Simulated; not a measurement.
## Formation energy and levels of the substitutional impurity Tl_Mg in MgF2 (P4_2/mnm)

Charge states of Tl_Mg in MgF2 (P4_2/mnm), set against the band edges. Model: a cell of 72 host atoms with 1 Mg taken out and 1 Tl put in.

Program: an electronic-structure code. Level of theory: place-levels on PBEsol runs: charge-transition levels and formation energies with image-charge correction and potential alignment at the atomic sites; PAW set soft_1. Results are calculated unless marked as measured.

## Step 1: The structure

The cell holds 72 atoms: 23 Mg, 48 F and 1 Tl. Cell: a = 9.279 Å, b = 9.279 Å, c = 9.191 Å, α = 90.0°, β = 90.0°, γ = 90.0°. It derives from MgF2 (space group P4_2/mnm). Nearest the centre at fractional (0.500, 0.500, 0.667): Tl68 at 0.00 Å, F15 at 1.99 Å, F71 at 1.99 Å, F28 at 2.00 Å, F54 at 2.00 Å, F34 at 2.00 Å, F48 at 2.00 Å, Mg62 at 3.06 Å.

As a file:

```xyz
72
Lattice="9.2787 0.0000 0.0000 0.0000 9.2787 0.0000 0.0000 0.0000 9.1909" Properties=species:S:1:pos:R:3 pbc="T T T"
Mg    2.3197    2.3197    1.5318
Mg    0.0000    0.0000    0.0000
F     3.2315    3.2315    0.0000
F     3.7276    0.9118    1.5318
F     1.4079    1.4079    0.0000
F     0.9118    3.7276    1.5318
Mg    2.3197    2.3197    4.5955
Mg    0.0000    0.0000    3.0636
F     3.2315    3.2315    3.0636
F     3.7276    0.9118    4.5955
F     1.4079    1.4079    3.0636
F     0.9118    3.7276    4.5955
Mg    2.3197    2.3197    7.6591
Mg    0.0000    0.0000    6.1273
F     3.2315    3.2315    6.1273
F     3.7276    0.9118    7.6591
F     1.4079    1.4079    6.1273
F     0.9118    3.7276    7.6591
Mg    2.3197    6.9591    1.5318
Mg    0.0000    4.6394    0.0000
F     3.2315    7.8709    0.0000
F     3.7276    5.5512    1.5318
F     1.4079    6.0472    0.0000
F     0.9118    8.3669    1.5318
Mg    2.3197    6.9591    4.5955
Mg    0.0000    4.6394    3.0636
F     3.2315    7.8709    3.0636
F     3.7276    5.5512    4.5955
F     1.4079    6.0472    3.0636
F     0.9118    8.3669    4.5955
Mg    2.3197    6.9591    7.6591
Mg    0.0000    4.6394    6.1273
F     3.2315    7.8709    6.1273
F     3.7276    5.5512    7.6591
F     1.4079    6.0472    6.1273
F     0.9118    8.3669    7.6591
Mg    6.9591    2.3197    1.5318
Mg    4.6394    0.0000    0.0000
F     7.8709    3.2315    0.0000
F     8.3669    0.9118    1.5318
F     6.0472    1.4079    0.0000
F     5.5512    3.7276    1.5318
Mg    6.9591    2.3197    4.5955
Mg    4.6394    0.0000    3.0636
F     7.8709    3.2315    3.0636
F     8.3669    0.9118    4.5955
F     6.0472    1.4079    3.0636
F     5.5512    3.7276    4.5955
Mg    6.9591    2.3197    7.6591
Mg    4.6394    0.0000    6.1273
F     7.8709    3.2315    6.1273
F     8.3669    0.9118    7.6591
F     6.0472    1.4079    6.1273
F     5.5512    3.7276    7.6591
Mg    6.9591    6.9591    1.5318
Mg    4.6394    4.6394    0.0000
F     7.8709    7.8709    0.0000
F     8.3669    5.5512    1.5318
F     6.0472    6.0472    0.0000
F     5.5512    8.3669    1.5318
Mg    6.9591    6.9591    4.5955
Mg    4.6394    4.6394    3.0636
F     7.8709    7.8709    3.0636
F     8.3669    5.5512    4.5955
F     6.0472    6.0472    3.0636
F     5.5512    8.3669    4.5955
Mg    6.9591    6.9591    7.6591
Tl    4.6394    4.6394    6.1273
F     7.8709    7.8709    6.1273
F     8.3669    5.5512    7.6591
F     6.0472    6.0472    6.1273
F     5.5512    8.3669    7.6591
```

Screening for the image-charge correction: ε∞ = (2.03, 2.03, 2.06), ε0 = (5.73, 5.73, 4.84), from a response run on this crystal (DFPT, PBEsol) at that run's own cell.

The cell's shortest repeat is 9.2 Å.

## Step 2: Charge states

Levels follow from differences of total energies between charge states, each relaxed by itself.

Random displacements of about 0.05 Å break the site symmetry at the start, so that the relaxation can reach a distorted minimum if there is one. Forces are taken at one point at (¼, ¼, ¼). The cell holds 1 electron more than the neutral one, with a uniform background that keeps it neutral on the whole.

The sampling was tested on the host first: at the k-points planned (1x1x1 shifted 0.25 0.25 0.25) its energy lies 0.000 eV an atom from the dense-mesh value, under the bound of 0.02 eV set for this test; that bounds the host's error, not the defect's.

One of the inputs; charge, spin and start change from state to state.

qm1.relax/input.yaml

```yaml
crystal:
  lattice:
    - [4.63936861, 0.0, 0.0]
    - [0.0, 4.63936861, 0.0]
    - [0.0, 0.0, 3.06364118]
  atoms:
    - { symbol: Mg, position: [0.5, 0.5, 0.5] }
    - { symbol: Mg, position: [0.0, 0.0, 0.0] }
    - { symbol: F, position: [0.69653738, 0.69653738, 0.0] }
    - { symbol: F, position: [0.80346262, 0.19653738, 0.5] }
    - { symbol: F, position: [0.30346262, 0.30346262, 0.0] }
    - { symbol: F, position: [0.19653738, 0.80346262, 0.5] }
  supercell: [2, 2, 3]
  defects: [{ substitution: { at: 67, symbol: Tl } }]
total_charge: -1
basis:
  ecutwfc: 420
  xc_grid: 2
hamiltonian:
  xc: pbesol
  pseudopotentials: { kind: paw, paw: { folder: soft_1 }, xc_functional: pbe }
kpoints:
  mp_grid: { grid: [1, 1, 1], shift: [0.25, 0.25, 0.25] }
scf:
  occupations: { method: fixed }
  max_iter: 100
output:
  forces: true
  charged_corrections: { epsilon: [2.03, 2.03, 2.06], static_epsilon: [5.73, 5.73, 4.84] }
relax:
  f_tol: 0.02
  max_steps: 80
  random_displacement: { amplitude: 0.05, seed: 6949 }
checkpoint:
  write: "../qm1.relax.run"
  compress: false
  write_wavefunctions: true
  write_every: 100000
```

Command:

```sh
$ dft run input.yaml --threads 4 --pin off --max-ram 15073MiB --backend cpu --events-out ev --progress --plain --runs-dir out
```

Defect states can disperse in a cell of this size, so the energy is taken again at a 2×2×2 shifted mesh, on the relaxed structure.

The run of this state that the levels use, under PBEsol:

qm1.point/input.yaml

```yaml
crystal:
  checkpoint: "../qm1.relax.run"
  host: checkpoint
total_charge: -1
basis:
  ecutwfc: 420
  xc_grid: 2
hamiltonian:
  xc: pbesol
  pseudopotentials: { kind: paw, paw: { folder: soft_1 }, xc_functional: pbe }
kpoints:
  mp_grid: { grid: [2, 2, 2], shift: [0.5, 0.5, 0.5] }
scf:
  occupations: { method: fermi_dirac, width: 0.01 }
  max_iter: 100
output:
  forces: true
  eigenvalues: true
  charged_corrections:
    epsilon: [2.03, 2.03, 2.06]
    static_epsilon: [5.73, 5.73, 4.84]
    defect_position: [0.5, 0.5, 0.666667]
  eigenstates: { localisation: true }
  populations: true
  band_densities: [{ bands: [v1, v1] }, { bands: [c1, c1] }]
  write_density: true
  write_potential: true
  volumetric_format: npy
  elf: true
checkpoint:
  read: "../qm1.relax.run"
  write: "../qm1.point.run"
  compress: false
  write_wavefunctions: false
  write_every: 100000
```

Relaxations under PBEsol at one point at (¼, ¼, ¼); times on 4 threads of Arm Neoverse V1, shared host:

```tsv
charge	moment (μB)	occupations	outcome	steps	largest displacement against the far atoms (Å)	time
−1	0	fixed	converged	7	0.65	1.7 min
0	1	fixed	converged	5	0.33	2.3 min
+1	0	fixed	converged	5	0.16	71 s
+1	2	fixed	converged	5	0.33	4.1 min
```

Single points under PBEsol at a 2×2×2 shifted mesh; times on 4 threads of Arm Neoverse V1, shared host:

```tsv
charge	moment (μB)	occupations	outcome	time
−1	0	fermi-dirac	converged	82 s
0	1	fermi-dirac	converged	3.9 min
+1	0	fermi-dirac	converged	86 s
+1	2	fermi-dirac	converged	4.8 min
```

Distances (Å) from Tl68 to the nearest atoms after relaxation with PBEsol:

```tsv
charge	moment (μB)	1.	2.	3.	4.	5.	6.
−1	0	F 2.38	F 2.39	F 2.41	F 2.41	F 2.57	F 2.57
0	1	F 2.24	F 2.24	F 2.31	F 2.31	F 2.32	F 2.32
+1	0	F 2.12	F 2.12	F 2.16	F 2.16	F 2.16	F 2.16
+1	2	F 2.24	F 2.24	F 2.32	F 2.32	F 2.32	F 2.32
```

## Step 3: place-levels, PBEsol

A charged cell interacts with its images and the background, and its potential has another zero than the host's. place-levels removes the first by a point-charge model, screened by the static dielectric constant since the ions have relaxed around the charge, and the second by comparing potentials at atoms far from the defect.

The host is a run of the defect-free crystal in the same cutoffs, grids and k-points, so that basis and sampling errors cancel in part in the differences. Its band edges come from a run of the primitive cell that searches the zone for them. The host is run in a cell of 18 atoms on a matching mesh. Chemical potentials are energies per atom of Mg (hcp) and Tl (hcp), run with the same functional and cutoff.

levels.point.yaml

```yaml
host:
  run: host.point.run
  levels_from: { run: edges.point.run }
states: [qm1.point.run, q0_M1.point.run, qp1.point.run, qp1_M2.point.run]
geometry_from:
  qm1.point.run: qm1.relax.run
  q0_M1.point.run: q0_M1.relax.run
  qp1.point.run: qp1.relax.run
  qp1_M2.point.run: qp1_M2.relax.run
  host.point.run: host.relax.run
chemical_potentials:
  Mg:
    energy: -1912.054729
    dataset: "<sha256 of the dataset>"
  Tl:
    energy: -11297.672379
    dataset: "<sha256 of the dataset>"
epsilon: [2.03, 2.03, 2.06]
static_epsilon: [5.73, 5.73, 4.84]
vertical:
  - { from: qm1.point.run, to: qm1.point_neutral.run }
  - { from: qp1.point.run, to: qp1.point_neutral.run }
  - { from: qp1_M2.point.run, to: qp1_M2.point_neutral.run }
```

Command:

```sh
$ dft place-levels levels.point.yaml -- --threads 4 --pin off --max-ram 15073MiB
```

Numbers of over 12 decimals in the logs are rounded to 6 here.

Output:

```text
[... repeated set-up lines and file paths are left out, and long positions are rounded to six places ...]
(+1/0) 3.159 eV above the valence edge, 3.728 eV under the conduction edge
(0/-1) 3.826 eV above the valence edge, 3.061 eV under the conduction edge
formation energy of charge +1: +3.957 eV with the Fermi level at the valence edge
formation energy of charge 0: +7.117 eV with the Fermi level at the valence edge
formation energy of charge -1: +10.943 eV with the Fermi level at the valence edge
vertical -1 to 0: no energy, since no alignment is typed
  the change from vertical[0].from (qm1.point.run) to vertical[0].to (qm1.point_neutral.run): by its potential at epsilon [2.03, 2.03, 2.06] it stands at 0.457 0.543 0.667, with an rms radius of about 2.1 Å (1.1 1.1 1.3 Å across the planes of the cell's [...]
vertical +1 to 0: no energy, since no alignment is typed
  the change from vertical[1].from (qp1.point.run) to vertical[1].to (qp1.point_neutral.run): by its potential at epsilon [2.03, 2.03, 2.06] it stands at 0.500 0.500 0.667, with an rms radius of about 2.0 Å (1.1 1.1 1.2 Å across the planes of the cell's [...]
vertical +1 to 0: no energy, since no alignment is typed
  the change from vertical[2].from (qp1_M2.point.run) to vertical[2].to (qp1_M2.point_neutral.run): by its potential at epsilon [2.03, 2.03, 2.06] it stands at 0.510 0.494 0.166, with an rms radius of about 5.8 Å (3.6 3.7 2.6 Å across the planes of the cell's [...]
  edges by pbesol of host.levels_from (edges.point.run), its mesh sampled to repeats of 27.57 Å (the valence edge +0.099 eV and the conduction edge -0.585 eV from those of the host's own run), gap 6.887 eV; the host is sampled to repeats of 26.12 Å
  the defect's cells are sampled to repeats of 26.12 Å, like sampling
  charge +1: -93814.6376 eV with its correction of +0.662 eV, at epsilon [5.73, 5.73, 4.84], aligned at sites: +0.2555 eV, mean over 37 atomic sites at or beyond 4.60 Å from the defect at [0.5000, 0.5000, 0.6667], with +0.000000 for the charge's moments and [...]
  charge 0: +0.000 eV for its dipole among its images, +0.000 omitted
  charge -1: -93803.2418 eV with its correction of +0.140 eV, at epsilon [5.73, 5.73, 4.84], aligned at sites: +0.2674 eV, mean over 37 atomic sites at or beyond 4.60 Å from the defect at [0.5000, 0.5000, 0.6667], with -0.054170 for the charge's moments and [...]
  charge +1: states[3] (qp1_M2.point.run) stands 3.448 eV higher, with a moment of 2.00 μB against 0.00
  of states[2] (qp1.point.run): its alignment with the host at atomic sites is doubtful: the mean over the far sites moves by +0.0799 eV from their farther parts to their nearer, more than 0.05 eV. [...]
  of states[1] (q0_M1.point.run): its alignment with the host at atomic sites is doubtful: the mean over the far sites moves by +0.0732 eV from their farther parts to their nearer, more than 0.05 eV. [...]
  of states[0] (qm1.point.run): its alignment with the host at atomic sites is doubtful: the mean over the far sites moves by +0.0833 eV from their farther parts to their nearer, more than 0.05 eV. [...]
  of states[3] (qp1_M2.point.run): it parts from the run at its places by a charge that spreads by about 3.7 Å along one vector (1.6 Å or more is wide), by its potential at epsilon [2.03, 2.03, 2.06], taken for that of held ions (one typed too small widens [...]
  of vertical[0].from (qm1.point.run): its displacements don't fall off away from the defect: farther atoms stand 0.034 Å off the host's places. [...]
  of vertical[0].to (qm1.point_neutral.run): its displacements don't fall off away from the defect: farther atoms stand 0.034 Å off the host's places. [...]
  of vertical[1].from (qp1.point.run): its displacements don't fall off away from the defect: farther atoms stand 0.026 Å off the host's places. [...]
  of vertical[1].to (qp1.point_neutral.run): its displacements don't fall off away from the defect: farther atoms stand 0.026 Å off the host's places. [...]
  of vertical[2].from (qp1_M2.point.run): its displacements don't fall off away from the defect: farther atoms stand 0.013 Å off the host's places. [...]
  of vertical[2].to (qp1_M2.point_neutral.run): its displacements don't fall off away from the defect: farther atoms stand 0.013 Å off the host's places. [...]
```

Wall time 0.56 s (4 threads of Arm Neoverse V1, shared host).

Levels between the charges placed, in eV above the valence top:

```tsv
	gap (eV)	(+1/0)	(0/−1)
PBEsol	6.89	3.16	3.83
```

Corrections by state:

```tsv
charge	moment (μB)	image terms and alignment (eV)	band filling (eV)	ε used	over the lowest of its charge, as the program ranks them, band filling apart (eV)
+1	0.0	0.662	-	principal values (4.84, 5.73, 5.73)	0.000
0	1.0	0.000	-	-	0.000
−1	0.0	0.140	-	principal values (4.84, 5.73, 5.73)	0.000
+1	2.0	0.469	-	principal values (4.84, 5.73, 5.73)	3.448
```

The charged structures listed were also run neutral, and place-levels reads from each pair, by the potential or the spins, how wide the charge is by which they differ; that can be the carrier of either run.

```tsv
charge	rms radius (Å)	spread where it is widest against the cell (Å)	wide from (Å)	reading
+1	2.0	1.23	1.59	narrow
−1	2.1	1.33	1.59	narrow
```

The neutral runs of these pairs need not share the spin of the lowest neutral state, and very wide values only mean spread over the cell.

From the program's caveats on the states, each cut to its opening words:

- charge +1: its alignment with the host at atomic sites is doubtful: the mean over the far sites moves by +0.0799 eV from their farther parts to their nearer, more than [...]
- charge +1: its displacements don't fall off away from the defect: farther atoms stand 0.026 Å off the host's places
- charge 0 (1 μB): its alignment with the host at atomic sites is doubtful: the mean over the far sites moves by +0.0732 eV from their farther parts to their nearer, more than [...]
- charge 0 (1 μB): its displacements don't fall off away from the defect: farther atoms stand 0.017 Å off the host's places
- charge 0 (1 μB): flagged: stability check not made
- charge −1: its alignment with the host at atomic sites is doubtful: the mean over the far sites moves by +0.0833 eV from their farther parts to their nearer, more than [...]
- charge −1: the far atoms show a dipole or second moment of the defect's charge, for which the correction takes or leaves out 0.054 eV: further moments aren't read, and [...]
- charge −1: its displacements don't fall off away from the defect: farther atoms stand 0.034 Å off the host's places
- charge +1 (2 μB): it parts from the run at its places by a charge that spreads by about 3.7 Å along one vector (1.6 Å or more is wide), by its potential at epsilon [2.03, 2.03, [...]
- charge +1 (2 μB): its alignment with the host at atomic sites is doubtful: the mean over the far sites moves by +0.0934 eV from their farther parts to their nearer, more than [...]
- charge +1 (2 μB): its displacements don't fall off away from the defect: farther atoms stand 0.013 Å off the host's places
- charge +1 (2 μB): its moments are held at its close (magnetization.spin_locking), by a field of 1.685 eV a Bohr magneton, and its energy and levels are of the state that this [...]

The host's formation energy from the elements is -3.531 eV per atom; it sets how far the chemical potentials can move.

Limit set by the element alone; other compounds of these elements are not counted. Chemical potentials from the elements' reference states: F 0.00 eV, Mg -10.59 eV, Tl 0.00 eV. Formation energies (F-rich), with the Fermi level at the valence top and at the conduction bottom (gap 6.89 eV):

```tsv
charge	at valence top (eV)	at conduction bottom (eV)	correction included (eV)
+1	-6.64	0.25	0.66
0	-3.48	-3.48	0.00
−1	0.35	-6.54	0.14
```

| Fermi level (eV) | lowest formation energy (eV) |
| --- | --- |
| 0.00 | -6.64 |
| 0.63 | -6.01 |
| 1.25 | -5.38 |
| 1.88 | -4.76 |
| 2.50 | -4.13 |
| 3.13 | -3.51 |
| 3.76 | -3.48 |
| 4.38 | -4.03 |
| 5.01 | -4.66 |
| 5.64 | -5.29 |
| 6.26 | -5.91 |
| 6.89 | -6.54 |

Limit set by the element alone; other compounds of these elements are not counted. Chemical potentials from the elements' reference states: Mg 0.00 eV, F -5.30 eV, Tl 0.00 eV. Formation energies (Mg-rich), with the Fermi level at the valence top and at the conduction bottom (gap 6.89 eV):

```tsv
charge	at valence top (eV)	at conduction bottom (eV)	correction included (eV)
+1	3.96	10.84	0.66
0	7.12	7.12	0.00
−1	10.94	4.06	0.14
```

| Fermi level (eV) | lowest formation energy (eV) |
| --- | --- |
| 0.00 | 3.96 |
| 0.63 | 4.58 |
| 1.25 | 5.21 |
| 1.88 | 5.83 |
| 2.50 | 6.46 |
| 3.13 | 7.09 |
| 3.76 | 7.12 |
| 4.38 | 6.56 |
| 5.01 | 5.93 |
| 5.64 | 5.31 |
| 6.26 | 4.68 |
| 6.89 | 4.06 |

## Step 4: The same at the relaxations' own k-points

The relaxations' own energies give the levels at their sampling, for comparison.

levels.relax_mesh.yaml

```yaml
host:
  run: host.relax.run
  levels_from: { run: edges.relax.run }
states: [qm1.relax.run, q0_M1.relax.run, qp1.relax.run, qp1_M2.relax.run]
chemical_potentials:
  Mg:
    energy: -1912.054729
    dataset: "<sha256 of the dataset>"
  Tl:
    energy: -11297.672379
    dataset: "<sha256 of the dataset>"
```

Command:

```sh
$ dft place-levels levels.relax_mesh.yaml -- --threads 4 --pin off --max-ram 15073MiB
```

Output:

```text
(+1/0) 3.160 eV above the valence edge, 3.727 eV under the conduction edge
(0/-1) 3.827 eV above the valence edge, 3.061 eV under the conduction edge
formation energy of charge +1: +3.957 eV with the Fermi level at the valence edge
formation energy of charge 0: +7.117 eV with the Fermi level at the valence edge
formation energy of charge -1: +10.943 eV with the Fermi level at the valence edge
  edges by pbesol of host.levels_from (edges.relax.run), its mesh sampled to repeats of 27.57 Å (the valence edge +0.099 eV and the conduction edge -0.585 eV from those of the host's own run), gap 6.887 eV; the host is sampled to repeats of 13.06 Å
[... the lines on each state left out ...]
```

It took 0.17 s on 4 threads.

Levels between neighbouring charges, in eV above the valence top:

```tsv
	gap (eV)	(+1/0)	(0/−1)
one point at (¼, ¼, ¼)	6.89	3.16	3.83
a 2×2×2 shifted mesh	6.89	3.16	3.83
```

Going from one point at (¼, ¼, ¼) to a 2×2×2 shifted mesh moves the levels that carry no band-filling term by up to 0.00 eV and formation energies against the elements by up to 0.00 eV.

## Step 5: Results

| Quantity | Value |
| --- | --- |
| gap of the host | 6.89 eV (PBEsol) |
| level (plus 1/0) | 3.16 eV above the valence top |
| level (0/minus 1) | 3.83 eV above the valence top |
| lowest of the charges placed, just above the valence top (0.02 eV) | +1 |
| lowest of the charges placed, just below the conduction bottom (0.02 eV) | −1 |
| lowest formation energy at mid-gap of the charges run, F-rich | -3.48 eV |
| lowest formation energy at mid-gap of the charges run, Mg-rich | 7.12 eV |

**Reading.** Of the charges placed (−1, 0 and +1), the lowest changes at 3.16 eV (+1/0) and 3.83 eV (0/−1) above the valence top, in a gap of 6.89 eV. Charges above +1 and below −1 were not placed, so these runs say nothing of levels that involve them. States placed: +1 at 0 μB and 2 μB; 0 at 1 μB; −1 at 0 μB. Other spin states or structures, where not listed, weren't placed. Tl is taken at its element; compounds, which aren't counted here, bound the chemical potentials and would shift these formation energies. The lowest formation energy (F-rich) is negative across the gap, so the defect would form by itself: these chemical potentials lie beyond what competing compounds allow, or the host is unstable against it. Going from one point at (¼, ¼, ¼) to a 2×2×2 shifted mesh moves the levels that carry no band-filling term by up to 0.00 eV and formation energies against the elements by up to 0.00 eV. The program doubts the alignment of potentials for at least one state, a sign that the cell is small. Limits: PBEsol makes the gap too small and tends to spread out bound carriers; where a gas molecule sets a chemical potential or the host's formation energy, its binding is uncorrected; spin–orbit coupling, which can matter with heavy atoms, is left out.

[Logs are printed without paths, hosts, clocks, repeated set-up lines and the standing remarks that a program may print on its own settings, such as how far it seeks lower states.]

[Hosts, paths, dates, database ids (printed as entryN), source tags and the programs' standing remarks are cut or masked in the printed files.]

[Where a table of states has a column of steps, it counts the stored structures, which are thinned; the runs took as many ionic steps or more.]

[A defect's name tells the site on which it was built; relaxed atoms can leave that site.]

[For some hosts the program warned that the k-mesh of the response run may be too coarse for force constants and the static dielectric constant; such warnings are not shown here.]
